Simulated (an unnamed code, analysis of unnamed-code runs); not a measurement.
# Where V_B puts its levels in the gap of BP (F-43m)

Wanted: the transition levels of a vacancy in BP (F-43m), from a cell of 54 host atoms with 1 B taken out.

Program: the unnamed code. Level of theory: place-levels on PBE runs: charge-transition levels and formation energies with image-charge correction and potential alignment at the atomic sites; PAW set soft_1. Results are calculated unless marked as measured.

## Step 1: The starting structure

The cell holds 53 atoms: 26 B and 27 P. Cell: a = 9.648 Å, b = 9.648 Å, c = 9.648 Å, α = 60.0°, β = 60.0°, γ = 60.0°. It derives from BP (space group F-43m). Nearest the centre at fractional (0.667, 0.333, 0.667): P22 at 1.97 Å, P40 at 1.97 Å, P24 at 1.97 Å, P28 at 1.97 Å, B9 at 3.22 Å, B5 at 3.22 Å, B37 at 3.22 Å, B25 at 3.22 Å.

Known beforehand: the electronic dielectric constant, 9.31, and the static one, 9.42, computed on the host (DFPT, PBEsol, on the r2SCAN cell), and a cell off the functional's own equilibrium shifts the ionic part.

The cell's shortest repeat is 9.6 Å.

## Step 2: The runs of each charge state

A transition level is the Fermi level at which two charge states cost the same, so each charge needs its own total energy, at its own relaxed structure.

Random displacements of about 0.05 Å break the site symmetry at the start, so that the relaxation can reach a distorted minimum if there is one. Forces are taken at the zone centre alone. The cell holds 1 electron more than the neutral one, with a uniform background that keeps it neutral on the whole.

The sampling was tested on the host first: at the k-points planned (1x1x1 Gamma-centred) its energy lies 0.311 eV an atom from the dense-mesh value, so the final energies take a denser sampling.

One of the inputs; charge, spin and start change from state to state.

Contents of qm1.relax_smeared/input.yaml:

```yaml
crystal:
  lattice:
    - [0.0, 6.82214757, 6.82214757]
    - [6.82214757, 0.0, 6.82214757]
    - [6.82214757, 6.82214757, 0.0]
  atoms:
    - { symbol: B, position: [0.0, 0.0, 0.0] }
    - { symbol: P, position: [0.25, 0.25, 0.25] }
[... 2 atom lines left out ...]
    - { symbol: B, position: [0.0, 0.0, 0.66666667] }
[... 3 atom lines left out ...]
    - { symbol: B, position: [0.0, 0.33333333, 0.33333333] }
    - { symbol: P, position: [0.25, 0.58333333, 0.58333333] }
    - { symbol: B, position: [0.0, 0.33333333, 0.66666667] }
[... 10 atom lines left out ...]
    - { symbol: P, position: [0.58333333, 0.25, 0.58333333] }
[... 1 atom line left out ...]
    - { symbol: P, position: [0.58333333, 0.25, 0.91666667] }
    - { symbol: B, position: [0.33333333, 0.33333333, 0.0] }
    - { symbol: P, position: [0.58333333, 0.58333333, 0.25] }
[... 1 atom line left out ...]
    - { symbol: P, position: [0.58333333, 0.58333333, 0.58333333] }
    - { symbol: B, position: [0.33333333, 0.33333333, 0.66666667] }
[... 5 atom lines left out ...]
    - { symbol: B, position: [0.33333333, 0.66666667, 0.66666667] }
[... 1 atom line left out ...]
    - { symbol: B, position: [0.66666667, 0.0, 0.0] }
[... 2 atom lines left out ...]
    - { symbol: P, position: [0.91666667, 0.25, 0.58333333] }
    - { symbol: B, position: [0.66666667, 0.0, 0.66666667] }
    - { symbol: P, position: [0.91666667, 0.25, 0.91666667] }
    - { symbol: B, position: [0.66666667, 0.33333333, 0.0] }
[... 1 atom line left out ...]
    - { symbol: B, position: [0.66666667, 0.33333333, 0.33333333] }
[... 4 atom lines left out ...]
    - { symbol: B, position: [0.66666667, 0.66666667, 0.33333333] }
    - { symbol: P, position: [0.91666667, 0.91666667, 0.58333333] }
    - { symbol: B, position: [0.66666667, 0.66666667, 0.66666667] }
    - { symbol: P, position: [0.91666667, 0.91666667, 0.91666667] }
  host:
    repeats: [3, 3, 3]
    atoms:
      - { symbol: B, position: [0.0, 0.0, 0.0] }
      - { symbol: P, position: [0.75, 0.75, 0.75] }
total_charge: -1
basis:
  ecutwfc: 420
  xc_grid: 2
hamiltonian:
  xc: pbe
  pseudopotentials: { kind: paw, paw: { folder: soft_1 } }
kpoints:
  mp_grid: { grid: [1, 1, 1] }
scf:
  occupations: { method: fermi_dirac, width: 0.01 }
  max_iter: 100
output:
  forces: true
  charged_corrections:
    epsilon: 9.31
    static_epsilon: 9.42
    defect_position: [0.666667, 0.333333, 0.666667]
relax:
  f_tol: 0.01
  max_steps: 80
  random_displacement: { amplitude: 0.05, seed: 2554 }
checkpoint:
  write: "../qm1.relax_smeared.run"
  compress: false
  write_wavefunctions: true
  write_every: 100000
```

Command:

```bash
$ dft run input.yaml --threads 4 --pin off --max-ram 7536MiB --backend cpu --events-out ev --progress --plain --runs-dir out
```

The relaxed structure is kept and the sampling changed to a 2×2×2 shifted mesh.

The run of this state that the levels use, under PBE:

Contents of qm1.point/input.yaml:

```yaml
crystal:
  checkpoint: "../qm1.relax_smeared.run"
  host: checkpoint
total_charge: -1
basis:
  ecutwfc: 420
  xc_grid: 2
hamiltonian:
  xc: pbe
  pseudopotentials: { kind: paw, paw: { folder: soft_1 } }
kpoints:
  mp_grid: { grid: [2, 2, 2], shift: [0.5, 0.5, 0.5] }
scf:
  occupations: { method: fermi_dirac, width: 0.01 }
  max_iter: 100
output:
  forces: true
  eigenvalues: true
  charged_corrections:
    epsilon: 9.31
    static_epsilon: 9.42
    defect_position: [0.666667, 0.333333, 0.666667]
  eigenstates: { localisation: true }
  populations: true
  band_densities: [{ bands: [v1, v1] }, { bands: [c1, c1] }]
  write_density: true
  write_potential: true
  volumetric_format: npy
checkpoint:
  read: "../qm1.relax_smeared.run"
  write: "../qm1.point.run"
  compress: false
  write_wavefunctions: false
  write_every: 100000
```

Relaxations under PBE at the zone centre alone; times on 4 threads of Arm Neoverse N1, shared host:

```
charge  moment (μB)  occupations    outcome  steps  largest displacement against the far atoms (Å)     time
    −1            0  fermi-dirac  converged     12                                            0.19     54 s
    −1            2  fermi-dirac  converged     13                                            0.51  2.3 min
     0            1  fermi-dirac  converged      7                                            0.20     78 s
     0            3  fermi-dirac  converged      5                                            0.18     44 s
```

Single points under PBE at a 2×2×2 shifted mesh; times on 4 threads of Arm Neoverse N1, shared host:

```
charge  moment (μB)  occupations    outcome     time
    −1            0  fermi-dirac  converged     58 s
    −1            2  fermi-dirac  converged    2 min
     0            1  fermi-dirac  converged  2.3 min
     0            3  fermi-dirac  converged  1.7 min
```

Distances (Å) from the ideal centre to the nearest atoms after relaxation with PBE:

```
charge  moment (μB)      1.      2.      3.      4.      5.      6.
    −1            0  P 2.16  P 2.16  P 2.17  P 2.17  B 3.22  B 3.22
    −1            2  P 2.10  P 2.11  P 2.11  P 2.47  B 3.20  B 3.20
     0            1  P 2.14  P 2.14  P 2.15  P 2.17  B 3.22  B 3.22
     0            3  P 2.14  P 2.15  P 2.15  P 2.15  B 3.22  B 3.22
```

## Step 3: Levels against the band edges, PBE

A charged cell interacts with its images and the background, and its potential has another zero than the host's. place-levels removes the first by a point-charge model, screened by the static dielectric constant since the ions have relaxed around the charge, and the second by comparing potentials at atoms far from the defect.

The host is a run of the defect-free crystal in the same cutoffs, grids and k-points, so that basis and sampling errors cancel in part in the differences. The host is run in a cell of 2 atoms on a matching mesh. Its band edges are searched through the zone by a band path, so the gap is smaller than, or equal to, that on the mesh. Chemical potentials are energies per atom of B (alpha-rhombohedral (B12)), run with the same functional and cutoff.

Contents of levels.point.yaml:

```yaml
host:
  run: host.point.run
states: [qm1.point.run, qm1_M2.point.run, q0_M1.point.run, q0_M3.point.run]
geometry_from:
  qm1.point.run: qm1.relax_smeared.run
  qm1_M2.point.run: qm1_M2.relax_smeared.run
  q0_M1.point.run: q0_M1.relax_smeared.run
  q0_M3.point.run: q0_M3.relax_smeared.run
chemical_potentials:
  B:
    energy: -155.916057
    dataset: <sha256 of the dataset>
epsilon: 9.31
static_epsilon: 9.42
vertical:
  - { from: qm1.point.run, to: qm1.point_neutral.run }
  - { from: qm1_M2.point.run, to: qm1_M2.point_neutral.run }
```

Command:

```bash
$ dft place-levels levels.point.yaml -- --threads 4 --pin off --max-ram 7536MiB
```

Numbers of over 12 decimals in the logs are rounded to 6 here.

The program printed:

```text
[... repeated set-up lines and file paths are left out, and long positions are rounded to six places ...]
(0/-1) 1.226 eV above the valence edge, 0.022 eV under the conduction edge
formation energy of charge 0: +4.107 eV with the Fermi level at the valence edge
formation energy of charge -1: +5.333 eV with the Fermi level at the valence edge
vertical -1 to 0: no energy, since no alignment is typed
  the change from vertical[0].from (qm1.point.run) to vertical[0].to (qm1.point_neutral.run): by its potential at epsilon 9.31 it stands at 0.612 0.278 0.616, with an rms radius of about 2.4 Å (1.4 1.4 1.5 Å across the planes of the cell's vectors); [...]
vertical -1 to 0: no energy, since no alignment is typed
  the change from vertical[1].from (qm1_M2.point.run) to vertical[1].to (qm1_M2.point_neutral.run): by its potential at epsilon 9.31 it stands at 0.610 0.277 0.613, with an rms radius of about 2.9 Å (1.6 1.6 1.9 Å across the planes of the cell's vectors); [...]
  edges by pbe, gap 1.248 eV; the host is sampled to repeats of 19.30 Å
  the defect's cells are sampled to repeats of 19.30 Å, like sampling
  charge 0: +0.000 eV for its dipole among its images, +0.000 omitted
  states[2] (q0_M1.point.run): levels filled in part (TS 0.005 eV): its energy is of no whole electron's
  charge -1: -24465.7040 eV with its correction of +0.462 eV, at epsilon 9.42, aligned at sites: -0.2047 eV, mean over 19 atomic sites at or beyond 4.82 Å from the defect at [0.6667, 0.3333, 0.6667], with +0.000000 for the charge's moments and without [...]
  states[0] (qm1.point.run): levels filled in part (TS 0.017 eV): its energy is of no whole electron's
  charge 0: states[3] (q0_M3.point.run) stands 0.498 eV higher, with a moment of 3.00 μB against 1.00
  charge -1: states[1] (qm1_M2.point.run) stands 0.235 eV higher, with a moment of 2.00 μB against 0.00
  of states[2] (q0_M1.point.run): its moments are held at its close (magnetization.spin_locking), by a field of 0.003 eV a Bohr magneton, and its energy and levels are of the state that this holds: a run that lets them go can end lower
  of states[0] (qm1.point.run): it parts from the run at its places by a charge that spreads by about 1.5 Å along one vector (1.4 Å or more is wide), by its potential at epsilon 9.31, taken for that of held ions (one typed too small widens it), where the cell [...]
  of states[3] (q0_M3.point.run): its moments are held at its close (magnetization.spin_locking), by a field of 0.266 eV a Bohr magneton, and its energy and levels are of the state that this holds: a run that lets them go can end lower
  of states[1] (qm1_M2.point.run): it parts from the run at its places by a charge that spreads by about 1.9 Å along one vector (1.4 Å or more is wide), by its potential at epsilon 9.31, taken for that of held ions (one typed too small widens it), where the [...]
  vertical[0].from (qm1.point.run): levels filled in part (TS 0.017 eV): its energy is of no whole electron's
  of vertical[0].from (qm1.point.run): it parts from the run at its places by a charge that spreads by about 1.5 Å along one vector (1.4 Å or more is wide), by its potential at epsilon 9.31, taken for that of held ions (one typed too small widens it), where [...]
  vertical[0].to (qm1.point_neutral.run): levels filled in part (TS 0.003 eV): its energy is of no whole electron's
  of vertical[0].to (qm1.point_neutral.run): its moments are held at its close (magnetization.spin_locking), by a field of 0.005 eV a Bohr magneton, and its energy and levels are of the state that this holds: a run that lets them go can end lower
  of vertical[1].from (qm1_M2.point.run): it parts from the run at its places by a charge that spreads by about 1.9 Å along one vector (1.4 Å or more is wide), by its potential at epsilon 9.31, taken for that of held ions (one typed too small widens it), [...]
  vertical[1].to (qm1_M2.point_neutral.run): levels filled in part (TS 0.003 eV): its energy is of no whole electron's
```

Wall time 0.52 s (4 threads of Arm Neoverse N1, shared host).

Levels between the charges placed, in eV above the valence top:

```
     gap (eV)  (0/−1)
PBE      1.25    1.23
```

Corrections by state:

```
charge  moment (μB)  image terms and alignment (eV)  band filling (eV)  ε used  over the lowest of its charge, as the program ranks them, band filling apart (eV)
     0          1.0                           0.000                  -       -                                                                              0.000
    −1          0.0                           0.462                  -    9.42                                                                              0.000
     0          3.0                           0.000                  -       -                                                                              0.498
    −1          2.0                           0.455                  -    9.42                                                                              0.235
```

The charged structures listed were also run neutral, and place-levels reads from each pair, by the potential or the spins, how wide the charge is by which they differ; that can be the carrier of either run.

```
charge  rms radius (Å)  spread where it is widest against the cell (Å)  wide from (Å)  reading
    −1             2.4                                            1.45           1.36     wide
```

The neutral runs of these pairs need not share the spin of the lowest neutral state, and very wide values only mean spread over the cell.

From the program's caveats on the states, each cut to its opening words:

- charge 0 (1 μB): its moments are held at its close (magnetization.spin_locking), by a field of 0.003 eV a Bohr magneton, and its energy and levels are of the state that this [...]
- charge −1: it parts from the run at its places by a charge that spreads by about 1.5 Å along one vector (1.4 Å or more is wide), by its potential at epsilon 9.31, taken [...]
- charge −1: its alignment with the host at atomic sites is doubtful: the mean over the far sites moves by +0.1249 eV from their farther parts to their nearer, more than [...]
- charge −1: the host's ions (past the first shell or, of a walk that freed a part, those that it held) aren't shown at rest: they stand up to 0.019 Å off their sites, 4.03 [...]
- charge 0 (3 μB): its moments are held at its close (magnetization.spin_locking), by a field of 0.266 eV a Bohr magneton, and its energy and levels are of the state that this [...]
- charge −1 (2 μB): it parts from the run at its places by a charge that spreads by about 1.9 Å along one vector (1.4 Å or more is wide), by its potential at epsilon 9.31, taken [...]
- charge −1 (2 μB): its alignment with the host at atomic sites is doubtful: the mean over the far sites moves by +0.1123 eV from their farther parts to their nearer, more than [...]
- charge −1 (2 μB): the host's ions (past the first shell or, of a walk that freed a part, those that it held) aren't shown at rest: they stand up to 0.054 Å off their sites, 4.18 [...]

The host's formation energy from the elements is -0.430 eV per atom; it sets how far the chemical potentials can move.

Formation energies (eV), B-rich (Δμ(B) = 0.00 eV, Δμ(P) = -0.86 eV):

```
charge  Fermi level at the valence top  at the conduction bottom
     0                            4.11                      4.11
    −1                            5.33                      4.09
```

Formation energies (eV), P-rich (Δμ(P) = 0.00 eV, Δμ(B) = -0.86 eV):

```
charge  Fermi level at the valence top  at the conduction bottom
     0                            3.25                      3.25
    −1                            4.47                      3.23
```

## Step 4: Summary of results

* gap of the host: 1.25 eV (PBE)
* level (0/minus 1): 1.23 eV above the valence top
* lowest of the charges placed, just above the valence top (0.02 eV): 0
* lowest of the charges placed, just below the conduction bottom (0.02 eV): −1
* lowest formation energy at mid-gap of the charges run, B-rich: 4.11 eV
* lowest formation energy at mid-gap of the charges run, P-rich: 3.25 eV

**Reading.** Of the charges placed (−1 and 0), the lowest changes at 1.23 eV (0/−1) above the valence top, in a gap of 1.25 eV. (0/−1) lies nearer to a band edge than the share of the finite-size correction in it (0.46 eV), and that correction holds for a localised charge alone. (0/−1) lies 0.02 eV from a band edge, less than the doubt on such levels. Charges above 0 and below −1 were not placed, so these runs say nothing of levels that involve them. States placed: 0 at 1 μB and 3 μB; −1 at 0 μB and 2 μB. Other spin states or structures, where not listed, weren't placed. The program doubts the alignment of potentials for at least one state, a sign that the cell is small. What this leaves open: PBE makes the gap too small and tends to spread out bound carriers; force components of up to 1.21 eV/Å remain in a run at the final settings.

[Logs are printed without paths, hosts, clocks, repeated set-up lines and the standing remarks that a program may print on its own settings, such as how far it seeks lower states.]

[Hosts, paths, dates, database ids (printed as entryN), source tags and the programs' standing remarks are cut or masked in the printed files.]

[Where a table of states has a column of steps, it counts the stored structures, which are thinned; the runs took as many ionic steps or more.]

[A defect's name tells the site on which it was built; relaxed atoms can leave that site.]

[For some hosts the program warned that the k-mesh of the response run may be too coarse for force constants and the static dielectric constant; such warnings are not shown here.]
